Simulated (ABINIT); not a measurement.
SiO2 (P6_222), treated twice.

The database entry behind the starting cell is an old determination (1926), so it need not match the best structure at ambient conditions.

Symmetry: P6_222, No. 180, hexagonal system. Conventional cell: a = 5.013 Å, b = 5.013 Å, c = 5.470 Å, α = 90.00°, β = 90.00°, γ = 120.00°. Si has 4 O at 1.62 Å nearest. Nearest to O lie 2 Si at 1.62 Å. Farther neighbours and most contacts between anions are not listed.

```
Si O
1.0
     5.01300    0.00000    0.00000
    -2.50650    4.34139    0.00000
     0.00000    0.00000    5.47000
Si O
3 6
Direct
  0.50000 0.50000 0.33333
  0.00000 0.50000 0.66667
  0.50000 0.00000 0.00000
  0.19700 0.80300 0.83333
  0.39400 0.19700 0.16667
  0.19700 0.39400 0.50000
  0.80300 0.19700 0.83333
  0.60600 0.80300 0.16667
  0.80300 0.60600 0.50000
```

The cell and positions come from the Crystallography Open Database and are kept as given unless a step says otherwise.

The first (ABINIT, G0W0 on LDA, norm-conserving files, 3×3×2 mesh, 187 bands, screening to 106.1 eV, Godby-Needs plasmon pole) moved the gap on the mesh from 5.37 eV to 8.24 eV.

**Question.** What gap does the second give (ABINIT, evGW0 on LDA, norm-conserving files, 3×3×2 mesh, 187 bands, screening to 106.1 eV, Godby-Needs plasmon pole, carried to self-consistency)?

8.68 eV, that is +0.43 eV from the first. Updating the levels in G widens the gap a little.

The 3×3×2 mesh is coarse for this cell, which bears on the long-range parts of exchange and screening.

Measured cost of this study's runs, whether or not they are used above (ABINIT, LDA, SiO2, 9 atoms, cutoff 36 Ha), all on 4 MPI ranks of Arm Neoverse V1, shared host:

| run | k-mesh | bands | screening cutoff | frequencies | runs | wall time |
| --- | --- | --- | --- | --- | --- | --- |
| SCF | 6×6×4 | – | – | – | 1 | 83 s |
| states at fixed density | 3×3×2 | 205 | – | – | 1 | 2.8 min |
| screening | 3×3×2 | 187 | 3.9 Ha | plasmon pole | 1 | 2 min |
| G0W0 self-energy | 3×3×2 | 187 | 3.9 Ha | plasmon pole | 1 | 18 s |
| evGW0 self-energy, one cycle | 3×3×2 | 187 | 3.9 Ha | plasmon pole | 3 | 6.1 min each |

Each time is that of one step. Some steps read the files of earlier runs, which need not all be listed here.

[Paths, hosts, dates, memory and timing lines, banners, echoed tables and standing remarks are left out of the program output.]

[Logs are printed without paths, hosts, clocks, repeated set-up lines and the standing remarks that a program may print on its own settings, such as how far it seeks lower states.]

[Runs of the session that timed out or met a known fault of the program may be left out.]

[Hosts, paths, dates, database ids (printed as entryN), source tags and the programs' standing remarks are cut or masked in the printed files.]

[G0W0 gaps are taken among the corrected bands and points alone; a level outside them can change the order at an edge.]

[Where the unnamed code stands beside ABINIT at settings called matched, ABINIT's density can come from a denser mesh and the files from another edition; pairs whose starting gaps differed by over 0.03 eV were left out, so agreement reads better than it is.]
